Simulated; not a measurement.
**Collinear magnetic orders of hypothetical LaFeN2**

A self-consistent run ends on one state, which hangs on the start. Several orders of hypothetical LaFeN2 are therefore started and their energies compared.

Program: an electronic-structure code. Level of theory: PBE with U = 5.85 eV on Fe d; plane-wave spin-polarised DFT, collinear, default PAW files, relaxation of atoms and cell. Results are calculated unless marked as measured.

### 1. The structure

It takes space group Amm2 (No. 38, orthorhombic). The conventional cell has a = 3.620 Å, b = 4.714 Å, c = 6.197 Å, α = 90.00°, β = 90.00°, γ = 90.00°. La has 8 N at 2.66 to 2.75 Å nearest. Nearest to Fe lie 4 N at 2.00 to 2.05 Å. Nearest to N lie 1 N at 1.48 Å and 2 Fe at 2.00 to 2.05 Å and 4 La at 2.66 to 2.75 Å. invented: LuFeC2 (Amm2) with N for C, La for Lu. Farther neighbours and most contacts between anions are not listed.

### 2. Coarse relaxation

Lattice and positions are set free, within the symmetry that the program keeps.

input.yaml

```yaml
crystal:
  lattice:
    - [3.619746, 0.0, 0.0]
    - [0.0, 2.35698, 3.098654]
    - [0.0, -2.35698, 3.098654]
  atoms:
    - { symbol: La, position: [0.0, 0.99224576, 0.99224576] }
    - { symbol: Fe, position: [0.5, 0.39129073, 0.39129073], spin: 4.0 }
    - { symbol: "N", position: [0.5, 0.8572814, 0.54418194] }
    - { symbol: "N", position: [0.5, 0.54418194, 0.8572814] }
magnetization:
  spin_polarized: true
kpoints:
  mp_grid: { grid: [6, 6, 6] }
hamiltonian:
  xc: pbe
  hubbard:
    sites: [{ species: Fe, l: d, u_eff: 5.85 }]
    projectors: ortho-atomic
scf:
  occupations: { method: fermi_dirac, width: 0.1 }
  lower_state_search: "off"
relax:
  adjacent_minimum: "off"
  f_tol: 0.05
  max_steps: 40
  cell: { stress_tol: 0.5 }
```

Run with:

```
> dft run input.yaml --threads 2 --pin off --max-ram 5120MiB --backend cpu --events-out ev --progress --plain --runs-dir out
```

Numbers of over 12 decimals in the logs are rounded to 6 here.

The program printed:

```text
Engine: dft, aarch64-unknown-linux-gnu
Pseudopotentials: kind: paw
Pseudopotential: La, paw, valence charge 11, recommended cutoff 420 eV (normal), La.paw
Pseudopotential: Fe, paw, valence charge 16, recommended cutoff 420 eV (normal), Fe.paw
Pseudopotential: N, paw, valence charge 5, recommended cutoff 420 eV (normal), N.paw
Functional definition: PBE
  parameter kappa = 0.804
  parameter beta = 0.066725
  exchange = pbe_x(kappa = kappa, mu = beta*pi^2/3)
  correlation = pbe_c(beta = beta)
Crystal: 4 atoms, lattice volume = 52.873 Å³
Basis set: ecut = 420 eV, 1017 PW (Γ), exchange–correlation on 50×54×54 points (8 copies of the dense FFT grid, shifted against one another)
Bands: 25, of which v1, the nominal top of the filled ones, is band 19 counted from 1 (18 counted from 0)
Symmetry: 4 space group operations
Space group: Amm2 (ITA 38), of the structure as read, at distance tolerance 3.8e-5 Å
Magnetic group: BNS 38.187 (UNI 285), of the structure as read, at distance tolerance 3.8e-5 Å
k-points: 52 of 216 (time reversal used)
Non-local potential: La, projectors of the file, l = 0: 3, l = 1: 2, l = 2: 2, l = 3: 3
Non-local potential: Fe, projectors of the file, l = 0: 3, l = 1: 2, l = 2: 3, l = 3: 1
Non-local potential: N, projectors of the file, l = 0: 2, l = 1: 2, l = 2: 1
PAW form: soft (Blöchl's): semilocal exchange-correlation on the pseudo side does not see the compensation charge
PAW one-centre angular grid: La, 590 points (default); XC on 64 Gauss nodes
PAW one-centre angular grid: Fe, 590 points (default); XC on 64 Gauss nodes
PAW one-centre angular grid: N, 110 points (default); XC on 64 Gauss nodes
Initial density: superposition of atomic densities (chi_scale 0.1, normalization cell, long waves kept (reshape's long-wave potential 0.00 eV rms))
Starting moments: Σ|m| = 4 μB on 1 of 4 sites
Initial wavefunctions: pseudopotential atomic-orbital guess
Functional: x = pbe(κ = 0.804, μ = 0.219515), c = pbe(β = 0.066725)
SCF iter   1: F=—  HF=-11496.020733 eV  |F-HF|=—  |Δ(HF+E_count)|=         —  Δρ=5.29e-2 (↑3.72e-2 ↓5.29e-2)  dr2=5.98e0  dr2_m=1.32e-1  M=3.905 μB ∫|m|=4.165 μB  β_m=0.30  ethr=3.10e-3  ⟨swp⟩=4.3  Hψ=9203  notcnv=0
preconditioner: auto → Kerker (q_TF=auto, 2.571 Å⁻¹)  [metal: Δε(μ)=0.010 eV  Ē_g=10.259 eV  σ=0.100 eV  W_gap=0.03  n_scr=16 (ndim 8)  ℏωp=26.5 eV  f_vac=0.000  D(μ)=3.27/eV (n_scr^D=30)]
spin=Collinear: Kerker preconditioning applied to the charge; magnetization (m = ρ↑ − ρ↓) channel mixes plain (no charge-response kernel on spin).
SCF iter   2: F=—  HF=-11495.382464 eV  |F-HF|=—  |Δ(HF+E_count)|=   6.38e-1  Δρ=2.65e-2 (↑2.31e-2 ↓2.65e-2)  dr2=1.23e0  dr2_m=5.03e-2  M=3.586 μB ∫|m|=3.894 μB  β_m=0.30  ethr=3.10e-3  ⟨swp⟩=3.5  Hψ=5468  notcnv=0
Mixer restart at iter 2: flushing history
spin-set hold released at iteration 2 (the charge has settled, or the pull on large starting moments outlasts its swing): the magnetisation degrees of freedom join the quasi-Newton model from the next iteration; the mixer history was flushed
SCF iter   3: F=—  HF=-11495.311855 eV  |F-HF|=—  |Δ(HF+E_count)|=   7.06e-2  Δρ=1.86e-2 (↑1.73e-2 ↓1.86e-2)  dr2=5.64e-1  dr2_m=3.31e-2  M=3.562 μB ∫|m|=3.919 μB  β_m=0.60  ethr=3.10e-3  ⟨swp⟩=2.5  Hψ=3384  notcnv=0
SCF iter   4: F=—  HF=-11495.534705 eV  |F-HF|=—  |Δ(HF+E_count)|=   2.23e-1  Δρ=4.50e-2 (↑7.37e-3 ↓4.50e-2)  dr2=1.17e0  dr2_m=2.39e-1  M=3.075 μB ∫|m|=3.598 μB  β_m=0.38  ethr=1.52e-3  ⟨swp⟩=3.3  Hψ=5848  notcnv=0  recentre
SCF iter   5: F=—  HF=-11495.515622 eV  |F-HF|=—  |Δ(HF+E_count)|=   1.91e-2  Δρ=2.16e-2 (↑8.46e-3 ↓2.16e-2)  dr2=1.92e-1  dr2_m=7.87e-2  M=3.197 μB ∫|m|=3.714 μB  β_m=0.80  ethr=1.52e-3  ⟨swp⟩=2.9  Hψ=4332  notcnv=0
[...]
relax step   1: F+E_penalty+E_count = -11496.29221670 eV  Δ(F+E_penalty+E_count) = +0.000e0 eV  max|allowed force component| = 1.068e0 eV/Å  Δτ_max = 0.0000 Å  P = +10.572 GPa  Ω = 52.873 Å³  (19 SCF iters, dr2 threshold 1.00e-7 eV, accepted)
[...]
relax step   2: F+E_penalty+E_count = -11496.50424834 eV  Δ(F+E_penalty+E_count) = -2.120e-1 eV  max|allowed force component| = 5.670e-1 eV/Å  Δτ_max = 0.0937 Å  P = +0.337 GPa  Ω = 56.978 Å³  energy of the carried Pulay correction = -9.102e-3 eV  (10 SCF iters, dr2 threshold 4.00e-7 eV, accepted)
[...]
relax step   4: F+E_penalty+E_count = -11496.52665176 eV  Δ(F+E_penalty+E_count) = -8.577e-3 eV  max|allowed force component| = 1.518e-1 eV/Å  Δτ_max = 0.0321 Å  P = -0.301 GPa  Ω = 56.851 Å³  energy of the carried Pulay correction = -8.830e-3 eV  (8 SCF iters, dr2 threshold 4.00e-7 eV, accepted)
[...]
relax step   6: F+E_penalty+E_count = -11496.54634969 eV  Δ(F+E_penalty+E_count) = -1.686e-2 eV  max|allowed force component| = 2.035e-2 eV/Å  Δτ_max = 0.0000 Å  P = +0.401 GPa  Ω = 56.799 Å³  stress off target by 6.79e-1 GPa  SCF on the basis re-selected at this cell (its energy is not comparable with the rows above)  (7 SCF iters)
[...]
relax step   8: F+E_penalty+E_count = -11496.54718390 eV  Δ(F+E_penalty+E_count) = -4.317e-4 eV  max|allowed force component| = 1.747e-2 eV/Å  Δτ_max = 0.0000 Å  P = +0.116 GPa  Ω = 56.951 Å³  stress off target by 3.70e-1 GPa  SCF on the basis re-selected at this cell (its energy is not comparable with the rows above)  (5 SCF iters)
basis re-selected at this cell: Δ(F+E_penalty+E_count) = -4.317e-4 eV, ΔP = +0.003 GPa vs the last step (what re-selecting the basis moved, of the pressure what is left beyond the Pulay correction that the steps carried, after the strain that the cell walked since its last selection, with what the two solves' SCF thresholds leave and, on support functions, any second-order correction that the steps lacked; it is no m [...]
SCF converged after 5 iterations
Magnetization: 2.7925 μB (19.8962 up, 17.1038 down)
Absolute magnetization: 3.0805 μB (∫|ρ↑−ρ↓|, with the PAW one-centre terms)
Spin contamination: 0.1523 ħ² per cell (⟨S²⟩ above its minimum at these occupations)
Per-site moments (μB) at R_I (Å): [(0.023795, 1.124390), (2.540336, 0.841796), (-0.026003, 0.628000), (-0.026003, 0.628000)]
Free energy (F): -11496.547184 eV
Harris-Foulkes:  -11496.547184 eV  (|F-HF|=4.79e-9)
Internal energy: -11496.518376 eV  (E = F + TS)
E sigma→0 (E₀):  -11496.532780 eV
Entropy (-TS):   -0.028808 eV (-7.202 meV/atom)
Fermi energy:    13.985371 eV
--- Per-component energies (eV) ---
  E_band       = -273.007261
  E_kinetic    = 797.796060
  E_local      = -3637.066076  (includes V_loc(G=0)·N_el)
  E_nonlocal   = 417.711400
  E_hartree    = 1510.978175
  E_xc         = -374.816119
  E_vxc        = -448.718913  (∫ρ·V_xc dr)
  E_hubbard    = 2.081817  (on-site DFT+U / exact-exchange correction)
  E_vhub       = -15.465387  (the Hubbard potential's part of the band-sum identity)
  E_paw        = -7043.005346  (= ΣΔE_a)
  E_vpaw       = -409.222453  (= ΣTr[D̂ρ^β])
  E_aug_tail   = 0.000968  (compensation charges beyond the density's cutoff)
  E_ewald      = -3170.199255
  E_smearing   = -0.028808  (= −TS)
  E_closure    = 0.000000  (closes the sum)
  Σ components = -11496.547184   (vs F -11496.547184, Δ=0.00e0)
--- Forces (eV/Å), atoms counted from 1 ---
  atom   1  La    -0.00000000    -0.00000000     0.01747252
  atom   2  Fe     0.00000000     0.00000000    -0.00617768
  atom   3  N      0.00000000    -0.01560615    -0.00563737
  atom   4  N      0.00000000     0.01560615    -0.00563737
  max |Σ_I F_I| component: 2.01e-5 eV/Å
--- Stress (GPa, compression-positive) ---
        0.370111       0.000000       0.000000
        0.000000      -0.007258      -0.000000
        0.000000      -0.000000      -0.014796
  P = ⅓ Tr σ = 0.1160 GPa (1.160 kbar)
Occupation matrices written to <dir>
--- Relaxed structure (6 steps of the walk, 6 accepted, 2 SCFs on fresh bases) ---
  F+E_penalty+E_count = -11496.54718390 eV   max|allowed force component| = 1.747e-2 eV/Å   (the final SCF, on the basis selected at the relaxed cell)
  cell:  # Å, volume = 56.9507 Å³
    - [3.779512, -5.171762585167927e-18, 0]
    - [-3.3675680497993806e-18, 2.313614, 3.256436]
    - [3.367568049799376e-18, -2.313614, 3.256436]
  atoms:
    - { symbol: La, position: [0, 0.977466, 0.977466] }
    - { symbol: Fe, position: [0.5, 0.408697, 0.408697] }
    - { symbol: N, position: [0.5, 0.863926, 0.534911] }
    - { symbol: N, position: [0.5, 0.534911, 0.863926] }
```

It took 89 s on 2 threads of Arm Neoverse V1, shared host; peak memory 0.53 GiB.

Relaxation path:

```csv
step,energy less that of the first step (eV),largest force component (eV/Å),pressure (GPa),volume (Å³)
1,0.0000,1.0684,10.57,52.87
2,-0.2120,0.5670,0.34,56.98
3,-0.2259,0.3876,0.07,57.01
4,-0.2344,0.1518,-0.30,56.85
5,-0.2373,0.0190,-0.01,56.80
6*,-0.2541,0.0203,0.40,56.80
7,-0.2545,0.0173,0.11,56.95
8*,-0.2550,0.0175,0.12,56.95
```

Relaxation steps marked * repeat the geometry before them on a plane-wave basis chosen anew for their cell, so energy and pressure can jump there.

Forces are held to the 4 operations that the run works with; a distortion that breaks them can't arise in this run.

```csv
"conventional cell, symmetrised",before,after,change
a (Å),3.620,3.780,+4.4 %
b (Å),4.714,4.627,-1.8 %
c (Å),6.197,6.513,+5.1 %
volume (Å³/atom),13.22,14.24,+7.7 %
```

The atoms that moved most (Å, as changes of fractional coordinates times the final cell):

```csv
atom,dx,dy,dz,length
Fe2,0.000,0.000,0.113,0.113
La1,0.000,0.000,-0.096,0.096
N3,0.000,0.037,-0.009,0.038
N4,0.000,-0.037,-0.009,0.038
```

The relaxed structure:

```xyz
4
Lattice="3.7795 0.0000 0.0000 0.0000 2.3136 3.2564 0.0000 -2.3136 3.2564" Properties=species:S:1:pos:R:3 pbc="T T T"
La    0.0000    0.0000    6.3661
Fe    1.8898    0.0000    2.6618
N     1.8898    0.7612    4.5552
N     1.8898   -0.7612    4.5552
```

The relaxation ends with a largest force component of 0.017 eV/Å and a pressure of 0.12 GPa.

### 3. Relaxation

This relaxation starts from the cell in which the run before ended, with a plane-wave basis chosen for that cell.

input.yaml, the sections that differ from step 2:

```yaml
crystal:
  lattice:
    - [3.77951201, 0.0, 0.0]
    - [0.0, 2.31361385, 3.2564362]
    - [0.0, -2.31361385, 3.2564362]
  atoms:
    - { symbol: La, position: [0.0, 0.97746623, 0.97746623] }
    - { symbol: Fe, position: [0.5, 0.40869687, 0.40869687], spin: 4.0 }
    - { symbol: "N", position: [0.5, 0.86392566, 0.53491107] }
    - { symbol: "N", position: [0.5, 0.53491107, 0.86392566] }
kpoints:
  mp_grid: { grid: [8, 8, 8] }
relax:
  adjacent_minimum: "off"
  f_tol: 0.01
  max_steps: 60
  cell: {}
# magnetization, hamiltonian, scf: as in step 2
```

The program printed:

```text
[...]
Crystal: 4 atoms, lattice volume = 56.951 Å³
Basis set: ecut = 420 eV, 1109 PW (Γ), exchange–correlation on 54×54×54 points (8 copies of the dense FFT grid, shifted against one another)
Bands: 25, of which v1, the nominal top of the filled ones, is band 19 counted from 1 (18 counted from 0)
Symmetry: 4 space group operations
[...]
k-points: 105 of 512 (time reversal used)
[...]
Starting moments: Σ|m| = 4 μB on 1 of 4 sites
[...]
SCF iter   1: F=—  HF=-11496.184504 eV  |F-HF|=—  |Δ(HF+E_count)|=         —  Δρ=5.32e-2 (↑3.79e-2 ↓5.32e-2)  dr2=6.66e0  dr2_m=1.45e-1  M=3.869 μB ∫|m|=4.177 μB  β_m=0.30  ethr=3.10e-3  ⟨swp⟩=4.2  Hψ=18298  notcnv=0
[...]
SCF iter  18: F=-11496.465416 eV  HF=-11496.465416 eV  |F-HF|=3.47e-8  |Δ(HF+E_count)|=   2.50e-7  Δρ=4.98e-6 (↑4.98e-6 ↓4.20e-6)  dr2=3.64e-8  dr2_m=1.14e-9  M=2.730 μB ∫|m|=3.122 μB  ethr=2.70e-10  ⟨swp⟩=3.6  Hψ=21659  notcnv=0
SCF 1 converged in 18 iterations: F = -11496.465416 eV  dr2 = 3.64e-8
[...]
relax step   1: F+E_penalty+E_count = -11496.46541556 eV  Δ(F+E_penalty+E_count) = +0.000e0 eV  max|allowed force component| = 4.574e-1 eV/Å  Δτ_max = 0.0000 Å  P = +0.844 GPa  Ω = 56.951 Å³  (18 SCF iters, dr2 threshold 1.00e-7 eV, accepted)
[...]
relax step   2: F+E_penalty+E_count = -11496.47959469 eV  Δ(F+E_penalty+E_count) = -1.418e-2 eV  max|allowed force component| = 1.436e-1 eV/Å  Δτ_max = 0.1780 Å  P = -0.007 GPa  Ω = 58.654 Å³  energy of the carried Pulay correction = -3.672e-3 eV  (11 SCF iters, dr2 threshold 4.00e-7 eV, accepted)
[...]
relax step   4: F+E_penalty+E_count = -11496.49869326 eV  Δ(F+E_penalty+E_count) = -6.640e-4 eV  max|allowed force component| = 8.133e-2 eV/Å  Δτ_max = 0.0119 Å  P = -0.507 GPa  Ω = 58.504 Å³  energy of the carried Pulay correction = -3.353e-3 eV  (7 SCF iters, dr2 threshold 4.00e-7 eV, accepted)
[...]
relax step   6: F+E_penalty+E_count = -11496.50114553 eV  Δ(F+E_penalty+E_count) = -2.828e-4 eV  max|allowed force component| = 1.259e-2 eV/Å  Δτ_max = 0.0020 Å  P = -0.002 GPa  Ω = 58.197 Å³  energy of the carried Pulay correction = -2.699e-3 eV  (7 SCF iters, dr2 threshold 4.00e-7 eV, accepted)
[...]
relax step   8: F+E_penalty+E_count = -11496.50109851 eV  Δ(F+E_penalty+E_count) = +3.526e-5 eV  max|allowed force component| = 2.349e-3 eV/Å  Δτ_max = 0.0013 Å  P = +0.003 GPa  Ω = 58.251 Å³  energy of the carried Pulay correction = -2.813e-3 eV  (9 SCF iters, dr2 threshold 6.83e-9 eV, accepted)
[...]
relax step  10: F+E_penalty+E_count = -11496.50405536 eV  Δ(F+E_penalty+E_count) = +9.851e-5 eV  max|allowed force component| = 7.228e-4 eV/Å  Δτ_max = 0.0010 Å  P = +0.002 GPa  Ω = 58.302 Å³  energy of the carried Pulay correction = -1.230e-4 eV  (6 SCF iters, dr2 threshold 4.38e-8 eV, accepted)
[...]
relax step  11: F+E_penalty+E_count = -11496.50419878 eV  Δ(F+E_penalty+E_count) = -1.434e-4 eV  max|allowed force component| = 3.918e-4 eV/Å  Δτ_max = 0.0000 Å  P = +0.004 GPa  Ω = 58.302 Å³  stress off target by 1.25e-2 GPa  SCF on the basis re-selected at this cell (its energy is not comparable with the rows above)  (8 SCF iters)
[...]
SCF converged after 8 iterations
Magnetization: 2.7650 μB (19.8825 up, 17.1175 down)
Absolute magnetization: 3.1658 μB (∫|ρ↑−ρ↓|, with the PAW one-centre terms)
[...]
Per-site moments (μB) at R_I (Å): [(-0.026917, 1.086358), (2.570510, 0.839074), (-0.00614207, 0.634319), (-0.00614207, 0.634319)]
Free energy (F): -11496.504199 eV
[...]
Internal energy: -11496.463974 eV  (E = F + TS)
E sigma→0 (E₀):  -11496.484086 eV
Entropy (-TS):   -0.040225 eV (-10.056 meV/atom)
Fermi energy:    13.555726 eV
[...]
--- Forces (eV/Å), atoms counted from 1 ---
  atom   1  La     0.00000000    -0.00000000    -0.00028423
  atom   2  Fe     0.00000000    -0.00000000     0.00039071
  atom   3  N     -0.00000000    -0.00027659    -0.00005551
  atom   4  N      0.00000000     0.00027659    -0.00005551
  max |Σ_I F_I| component: 4.53e-6 eV/Å
--- Stress (GPa, compression-positive) ---
        0.012503       0.000000       0.000000
        0.000000      -0.000996      -0.000000
        0.000000      -0.000000       0.001388
  P = ⅓ Tr σ = 0.0043 GPa (0.043 kbar)
Occupation matrices written to <dir>
--- Relaxed structure (9 steps of the walk, 9 accepted, 2 SCFs on fresh bases) ---
[...]
cell:  # Å, volume = 58.3016 Å³
    - [3.823253, 0.0, 0.0]
    - [0.0, 2.333493, 3.267468]
    - [0.0, -2.333493, 3.267468]
  atoms:
    - { symbol: La, position: [0, 0.956539, 0.956539] }
    - { symbol: Fe, position: [0.500000, 0.417370, 0.417370] }
    - { symbol: N, position: [0.500000, 0.870292, 0.540798] }
    - { symbol: N, position: [0.500000, 0.540798, 0.870292] }
```

It took 4.6 min on 2 threads; peak memory 0.72 GiB; 8.9 min of CPU time.

The steps of the relaxation:

```csv
step,energy less that of the first step (eV),largest force component (eV/Å),pressure (GPa),volume (Å³)
1,0.0000,0.4574,0.84,56.95
2,-0.0142,0.1436,-0.01,58.65
3,-0.0326,0.0673,-0.11,58.28
4,-0.0333,0.0813,-0.51,58.50
5,-0.0354,0.0424,0.57,57.90
6,-0.0357,0.0126,0.00,58.20
7,-0.0357,0.0105,0.02,58.23
8,-0.0357,0.0023,0.00,58.25
9*,-0.0387,0.0024,0.07,58.25
10,-0.0386,0.0007,0.00,58.30
11*,-0.0388,0.0004,0.00,58.30
```

Relaxation steps marked * repeat the geometry before them on a plane-wave basis chosen anew for their cell, so energy and pressure can jump there.

The run keeps the 4 symmetry operations that it works with, so distortions that break them were not tested.

```csv
"conventional cell, symmetrised",before,after,change
a (Å),3.780,3.823,+1.2 %
b (Å),4.627,4.667,+0.9 %
c (Å),6.513,6.535,+0.3 %
volume (Å³/atom),14.24,14.58,+2.4 %
```

The atoms that moved most (Å, as changes of fractional coordinates times the final cell):

```csv
atom,dx,dy,dz,length
La1,0.000,0.000,-0.137,0.137
Fe2,0.000,0.000,0.057,0.057
N3,0.000,0.001,0.040,0.040
N4,0.000,-0.001,0.040,0.040
```

The relaxed structure:

```cif
data_structure
_symmetry_space_group_name_H-M 'P 1'
_symmetry_Int_Tables_number 1
_cell_length_a 3.8233
_cell_length_b 4.0152
_cell_length_c 4.0152
_cell_angle_alpha 71.066
_cell_angle_beta 90.000
_cell_angle_gamma 90.000
_cell_volume 58.30
loop_
_atom_site_label
_atom_site_type_symbol
_atom_site_fract_x
_atom_site_fract_y
_atom_site_fract_z
_atom_site_occupancy
La1 La 0.00000 0.95654 0.95654 1
Fe2 Fe 0.50000 0.41737 0.41737 1
N3 N 0.50000 0.87029 0.54080 1
N4 N 0.50000 0.54080 0.87029 1
```

The relaxation ends with a largest force component of 3.9e-4 eV/Å and a pressure of 0.00 GPa.

(Part 1 of 3 ends here.)

[Logs and program files are shortened in this print: banners, set-up blocks, solver, clock and traceback lines can be left out without a mark of their own.]

[Logs are printed without paths, hosts, clocks, repeated set-up lines and the standing remarks that a program may print on its own settings, such as how far it seeks lower states.]

[Hosts, paths, dates, database ids (printed as entryN), source tags and the programs' standing remarks are cut or masked in the printed files.]

[Where a cell is said to come from a database of computed structures, the database is the Materials Project.]
